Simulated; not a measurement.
**ThTi2O6 (C2/m) (108 atoms) in motion**

How do the atoms of ThTi2O6 (C2/m) (108 atoms) move, and what local order do they keep?

Calculated with an electronic-structure code; Kohn-Sham DFT, PBE, PAW (set soft_2), plane waves.

## (1) The structure

The cell holds 108 atoms: 12 Th, 24 Ti and 72 O. Cell: a = 9.822 Å, b = 11.472 Å, c = 14.072 Å, α = 90.0°, β = 118.8°, γ = 90.0°. It derives from ThTi2O6 (C2/m), repeated 1×3×2. ThTi2O6, space group C2/m, structure from the Crystallography Open Database, 1 x 3 x 2 conventional cells; every coordinate displaced by a Gaussian of 0.01 Å.

Limits known from the start: Only the Γ point is sampled, in a cell whose shortest periodic width is 9 Å. The levels lack spin–orbit coupling, which is large for the heavy elements here.

## (2) Single point at the start

The forces at the start show how far the geometry lies from a minimum of this functional.

The input, input.yaml:

```yaml
crystal:
  lattice:
    - [9.822, 0.0, 0.0]
    - [0.0, 11.472, 0.0]
    - [-6.78784, 0.0, 12.32665]
  atoms:
    - { symbol: Th, position: [0.00075, 0.0016, 0.00114] }
    - { symbol: Th, position: [0.5009, 0.16598, 0.00014] }
    - { symbol: Ti, position: [0.82186, 0.00015, 0.19713] }
    - { symbol: Ti, position: [0.17916, 0.0006, 0.30269] }
    [... 98 atom lines left out ...]
    - { symbol: O, position: [0.47256, 0.83337, 0.6558] }
    - { symbol: O, position: [0.52556, 0.83186, 0.84267] }
    - { symbol: O, position: [0.65933, 0.66695, 0.55722] }
    - { symbol: O, position: [0.34332, 0.66507, 0.94291] }
    - { symbol: O, position: [0.15941, 0.83393, 0.55795] }
    - { symbol: O, position: [0.84003, 0.83258, 0.94216] }
kpoints:
  mp_grid: { grid: [1, 1, 1] }
hamiltonian:
  xc: pbe
scf:
  occupations: { method: gaussian, width: 0.05 }
output:
  forces: true
  stress: true
```

Run with:

```console
> dft run input.yaml --threads 4 --pin off --max-ram 8192MiB --backend cpu --events-out ev --progress --plain --runs-dir out
```

Wall time 27 s (4 threads of Arm Neoverse V1, shared host); peak memory 2.3 GiB.

Read from the output:

```yaml
free_energy: -259828.8659 eV
free_energy_per_atom: -2405.8228 eV/atom
scf_cycles: 10
pressure: 4.524 GPa
r_m_s_force_component: 0.7695 eV/Å
longest_force: 2.06 eV/Å
fermi_energy: 10.1 eV
```

The r.m.s. force component of 0.77 eV/Å and the pressure of 4.5 GPa set the starting point.

Neighbours are counted within 2.64 Å (O-Ti), 3.18 Å (O-Th).

Length of the force by element and coordination:

```
element  coordination  atoms  mean length of the force (eV/Å)  spread  least   most
      O           all     72                             1.45   0.220  0.917   2.06
      O             3     48                             1.52   0.238  0.917   2.06
      O             4     24                             1.32   0.079   1.19   1.49
     Th           all     12                            0.365   0.180  0.137  0.725
     Ti           all     24                             1.18   0.262  0.709   1.53
```

## (3) Dynamics at 300 K

A Nosé–Hoover thermostat steers the temperature while disturbing the dynamics little. The time step is 1.0 fs.

input.yaml, as its differences from that of step 2:

```diff
@@ -16 +16,8 @@
   stress: true
+md:
+  timestep: 1.0
+  n_steps: 150
+  ensemble: nvt_nose_hoover
+  temperature: 300
+  initial_velocities: maxwell_boltzmann
+  seed: 5271
```

Wall time 38 min (4 threads); peak memory 2.7 GiB; 2.5 h of CPU time.

The program notes that the SCF threshold is loose for the stress and it switched symmetry off.

Rows from the run:

```
time (fs)  T (K)  potential (meV/atom)  conserved (meV/atom)
      0.0    300                   0.0                  0.00
     10.0    389                 -11.5                 -0.06
     20.0    282                   2.0                 -0.01
     30.0    299                  -0.4                 -0.04
     40.0    261                   4.4                 -0.01
     50.0    364                  -9.0                 -0.05
     60.0    314                  -2.9                 -0.03
     70.0    214                   9.6                  0.00
     80.0    307                  -2.3                 -0.05
     90.0    284                   0.4                 -0.01
    100.0    323                  -4.7                 -0.06
    110.0    186                  12.8                  0.02
    120.0    365                 -10.2                 -0.06
    130.0    328                  -5.5                 -0.02
    140.0    282                   0.2                 -0.03
    150.0    259                   3.1                 -0.02
```

Mean square displacement from the first frame to the last: Th 0.010 Å², Ti 0.0058 Å², O 0.022 Å².

The mean square displacement by time lag:

```
time lag (fs)   O (Å²)  Th (Å²)  Ti (Å²)
          1.0   5.2e-5   2.2e-6   1.3e-5
          4.0   8.2e-4   3.5e-5   2.1e-4
          7.0  0.00246   1.0e-4   6.2e-4
         10.0  0.00481   2.1e-4  0.00124
         13.0  0.00768   3.5e-4  0.00203
         16.0   0.0108   5.2e-4  0.00295
         19.0   0.0141   7.3e-4  0.00396
         22.0   0.0171   9.5e-4  0.00501
         25.0   0.0199  0.00121  0.00608
         28.0   0.0223  0.00148  0.00712
         31.0   0.0242  0.00177  0.00812
         34.0   0.0257  0.00207  0.00905
         38.0   0.0271  0.00250   0.0102
         41.0   0.0277  0.00283   0.0109
         44.0   0.0282  0.00316   0.0115
         47.0   0.0287  0.00350   0.0121
         50.0   0.0291  0.00385   0.0125
         53.0   0.0295  0.00419   0.0129
         56.0   0.0300  0.00453   0.0131
         59.0   0.0303  0.00488   0.0132
         62.0   0.0305  0.00521   0.0133
         65.0   0.0306  0.00555   0.0133
         68.0   0.0304  0.00587   0.0132
         71.0   0.0302  0.00619   0.0130
         75.0   0.0297  0.00660   0.0128
```

Over the second half of 150 fs the temperature averages 293 K with swings of 48 K r.m.s. The conserved energy stays within 0.07 meV/atom. From first frame to last O has the largest mean square displacement, 0.022 Å² at the end; the farthest move is 0.32 Å. The run spans 0.15 ps, too short for its means to be equilibrium values.

## (4) Structure statistics late in the run

The g(r) is a mean over the second half; what follows it is taken at the last frame.

Bonds before and after, by the cutoffs listed below:

```
pair  bonds before  bonds after  mean before (Å)  mean after (Å)  spread before (Å)  spread after (Å)
O-Ti           144          144            1.965           1.992              0.127             0.109
O-Th            96           96            2.506           2.454              0.264             0.248
```

Density 6.08 g/cm³, 12.86 Å³ an atom.

Mean of 14 frames. Pair distribution functions g(r), in bins of 0.2 Å:

```
r (Å)  total   O-O  O-Ti  O-Th  Ti-Ti  Ti-Th  Th-Th
 1.70   0.14  0.00  0.49  0.00   0.00   0.00   0.00
 1.90   2.08  0.00  7.04  0.00   0.00   0.00   0.00
 2.10   1.12  0.00  3.69  0.19   0.00   0.00   0.00
 2.30   1.29  0.13  0.57  7.17   0.00   0.00   0.00
 2.50   0.62  1.02  0.00  1.10   0.00   0.00   0.00
 2.70   1.41  2.91  0.00  0.76   0.00   0.00   0.00
 2.90   0.91  1.68  0.00  1.08   0.20   0.00   0.00
 3.10   0.93  1.60  0.00  0.09   4.12   0.00   0.00
 3.30   0.80  1.52  0.00  0.00   2.56   0.00   0.00
 3.50   0.60  0.61  0.14  0.12   0.02   5.33   0.00
 3.70   0.88  0.58  0.92  0.54   1.02   4.12   1.46
 3.90   1.56  1.43  1.69  0.44   2.13   3.85   4.83
 4.10   0.82  0.22  1.81  1.20   0.00   0.17   0.00
 4.30   1.10  0.38  2.63  1.03   0.00   0.00   0.00
 4.50   1.11  0.96  1.13  2.40   0.00   0.00   0.00
 4.70   1.24  1.07  1.14  2.87   0.12   0.00   0.00
 4.90   0.86  0.60  1.37  0.72   1.71   0.00   0.00
 5.10   0.67  0.99  0.51  0.09   0.76   0.02   2.44
 5.30   1.53  2.16  0.23  1.00   4.07   2.63   2.67
 5.50   1.05  1.38  0.10  1.39   0.22   3.49   1.53
 5.70   0.52  0.52  0.85  0.23   0.00   0.13   0.00
 5.90   0.93  0.96  1.08  1.17   0.22   0.00   0.00
 6.10   1.02  1.04  1.14  1.11   0.48   0.77   0.00
 6.30   0.89  1.00  0.76  0.54   1.03   1.86   0.00
 6.50   0.86  0.85  1.05  0.10   0.75   1.98   1.77
 6.70   1.25  1.23  1.21  1.15   1.39   1.50   2.42
 6.90   1.01  0.83  1.35  1.32   0.29   0.49   0.57
 7.10   1.09  0.57  1.56  1.75   1.56   0.59   1.30
```

Bonds by pair of elements; cutoffs follow the first minimum of g(r), held within bounds set by covalent radii, and pairs that aren't listed don't count as bonded:

```
pair A-B  cutoff (Å)  bonds  mean length (Å)  spread (Å)  shortest (Å)  B about A  A about B
    O-Ti        2.64    144             1.99       0.109          1.80          2          6
    O-Th        3.18     96             2.45       0.248          2.15       1.33          8
```

How many atoms have how many bonded neighbours:

```
element  mean   3   4   6   8
      O  3.33  48  24   0   0
     Th     8   0   0   0  12
     Ti     6   0   0  24   0
```

Bond angles (no mean is given where the spread exceeds 20°):

```
  angle  count  mean (°)  spread (°)
 O-Ti-O    360         -           -
 O-Th-O    336         -           -
Th-O-Ti    168       111        15.7
Ti-O-Ti     96         -           -
Th-O-Th     24       110         2.7
```

Bond length by coordination (bonds to H left out):

```
element  coordination  atoms  mean bond length (Å)
      O             3     48                  2.14
      O             4     24                  2.24
```

First main peaks of g(r), for some of the pairs, lie near 2.70 Å (O-O), 1.92 Å (O-Ti), 2.34 Å (O-Th), 3.13 Å (Ti-Ti), 3.61 Å (Ti-Th) and 3.82 Å (Th-Th). By these cutoffs 67 % of O atoms have 3, all Th atoms have 8 and all Ti atoms have 6 bonded neighbours.

## (5) Single point at the last frame

The last frame is solved again with fuller output, to read the electronic structure of a thermally displaced geometry.

The input, input.yaml:

```yaml
crystal:
  lattice:
    - [9.822, 0.0, 0.0]
    - [0.0, 11.472, 0.0]
    - [-6.78784, 0.0, 12.32665]
  atoms:
    - { symbol: Th, position: [0.00085, 0.99801, 0.999] }
    - { symbol: Th, position: [0.49029, 0.16969, 0.99472] }
    - { symbol: Ti, position: [0.82226, 0.99784, 0.19662] }
    - { symbol: Ti, position: [0.17995, 0.99501, 0.30394] }
    [... 98 atom lines left out ...]
    - { symbol: O, position: [0.48222, 0.84581, 0.65342] }
    - { symbol: O, position: [0.51955, 0.84618, 0.84407] }
    - { symbol: O, position: [0.6567, 0.65328, 0.5554] }
    - { symbol: O, position: [0.3316, 0.68008, 0.95081] }
    - { symbol: O, position: [0.14933, 0.83893, 0.5514] }
    - { symbol: O, position: [0.84295, 0.8251, 0.94809] }
kpoints:
  mp_grid: { grid: [1, 1, 1] }
hamiltonian:
  xc: pbe
scf:
  occupations: { method: gaussian, width: 0.05 }
output:
  forces: true
  stress: true
  populations: true
  dos:
    method: { smearing: { sigma: 0.08 } }
    de: 0.1
    projected: { site_lists: { O: [O], Th: [Th], Ti: [Ti] } }
  eigenvalues: true
  write_density: true
  write_potential: true
  volumetric_format: npy
```

Elapsed: 51 s, on 4 threads; peak memory 2.3 GiB.

Numbers from this run:

```
free energy                                      : -259828.5358 eV
free energy per atom                             : -2405.8198 eV/atom
SCF cycles                                       : 11
pressure                                         : 2.2 GPa
r.m.s. force component                           : 0.6799 eV/Å
longest force                                    : 2.382 eV/Å
Fermi energy                                     : 9.833 eV
gap (highest filled to lowest empty level) : 2.689 eV
spilling of the projection                       : 0.003174
```

Neighbours are counted within 2.64 Å (O-Ti), 3.18 Å (O-Th), the cutoffs taken from the dynamics.

Length of the force by element and coordination:

```
element  coordination  atoms  mean length of the force (eV/Å)  spread  least  most
      O           all     72                             1.06   0.422  0.156  2.25
      O             3     48                            0.999   0.453  0.156  2.25
      O             4     24                             1.18   0.316  0.456  1.71
     Th           all     12                             1.02   0.420  0.425  2.00
     Ti           all     24                             1.24   0.430  0.518  2.38
```

Löwdin charges by element and coordination (they lack the spilled electrons, 0.025 e an atom on average):

```
element  coordination  atoms  mean charge (e)  spread   least    most
      O           all     72           -0.594  0.0552  -0.690  -0.503
      O             3     48           -0.559  0.0266  -0.616  -0.503
      O             4     24           -0.665  0.0135  -0.690  -0.628
     Th           all     12             1.11  0.0188    1.09    1.16
     Ti           all     24             1.34   0.007    1.32    1.35
```

States in the cell by windows of 1 eV, zero at the Fermi level; the larger projections on atomic orbitals stand beside the total:

```
from (eV)  to (eV)  total    O p  Ti d   O s  Th p
      -18      -17   69.7    0.3   3.7  57.0   1.9
      -17      -16    0.0    0.0   0.0   0.0   0.0
      -16      -15   22.3    1.5   0.1   2.5  17.7
      -15      -14   26.4    1.8   0.5   6.5  17.0
      -14      -13   23.3    1.2   0.3   7.1  14.1
      -13       -7    0.0    0.0   0.0   0.0   0.0
       -7       -6    0.1    0.1   0.0   0.0   0.0
       -6       -5   64.1   44.6  11.5   0.4   0.1
       -5       -4  111.9   80.7  19.8   0.8   1.0
       -4       -3   79.4   61.7   8.8   0.6   1.2
       -3       -2  117.9  101.1   6.5   0.8   1.2
       -2       -1   58.8   51.7   1.7   0.2   1.6
       -1        1    0.0    0.0   0.0   0.0   0.0
        1        2   39.1    4.2  32.9   0.2   0.0
        2        3  104.9   16.3  81.9   0.6   0.1
        3        4   31.4    3.3  17.4   2.3   0.0
```

The curve was stored every 0.10 eV, coarse against its broadening of 0.08 eV, so these counts are rough.

Between -26 and -18 eV lie 74 more states.

The stored curve holds about 648 of the 864 electrons; the rest, give or take the few that broadening carries across the Fermi level, lie in deeper levels below its range.

The levels nearest the highest filled one (over half full), pooled over k-points and spins:

```
level less the highest filled one (eV)  occupation
                                -0.106           2
                               -0.0917           2
                               -0.0786           2
                               -0.0417           2
                               -0.0112           2
                                     0           2
                                  2.69           0
                                  2.89           0
                                  2.91           0
                                  3.00           0
                                  3.07           0
                                  3.09           0
```

Mean Löwdin charges: O -0.59, Th +1.11, Ti +1.34 e (they miss 0.32 % of the electrons, so they add up to more than the cell's charge). The largest share in the top eV of filled states is O p (88 % of the projected weight), and in the lowest eV of empty states Ti d (83 % of the projected weight).

## (6) Summary of results

- mean temperature, second half: 293.5 K
- temperature swing, second half: 48.25 K
- mean pressure, second half: 3.492 GPa
- slope of the conserved energy against time, by least squares: -0.0121 meV/atom/ps
- free energy per atom: -2405.8198 eV/atom
- density: 6.08 g/cm³
- pressure: 2.2 GPa
- r.m.s. force component: 0.6799 eV/Å
- gap (highest filled to lowest empty level): 2.689 eV
- wall time of the 3 DFT runs: 39 min

Over the second half of 150 fs the temperature averages 293 K with swings of 48 K r.m.s. The conserved energy stays within 0.07 meV/atom. The run spans 0.15 ps, too short for its means to be equilibrium values. By these cutoffs 67 % of O atoms have 3, all Th atoms have 8 and all Ti atoms have 6 bonded neighbours. Filled and empty levels are parted by 2.69 eV at Γ alone; the mesh holds the band edges only if they fold onto it, so the gap at this level can be narrower or closed.

What to keep in mind: The stress is far from hydrostatic: its diagonal is 0.8, 4.6, 1.2 GPa, compression counted positive. The pressure of 2.2 GPa is that of one thermal frame at a volume set beforehand, without the kinetic term.

[Logs are printed without paths, hosts, clocks, repeated set-up lines and the standing remarks that a program may print on its own settings, such as how far it seeks lower states.]

[Hosts, paths, dates, database ids (printed as entryN), source tags and the programs' standing remarks are cut or masked in the printed files.]
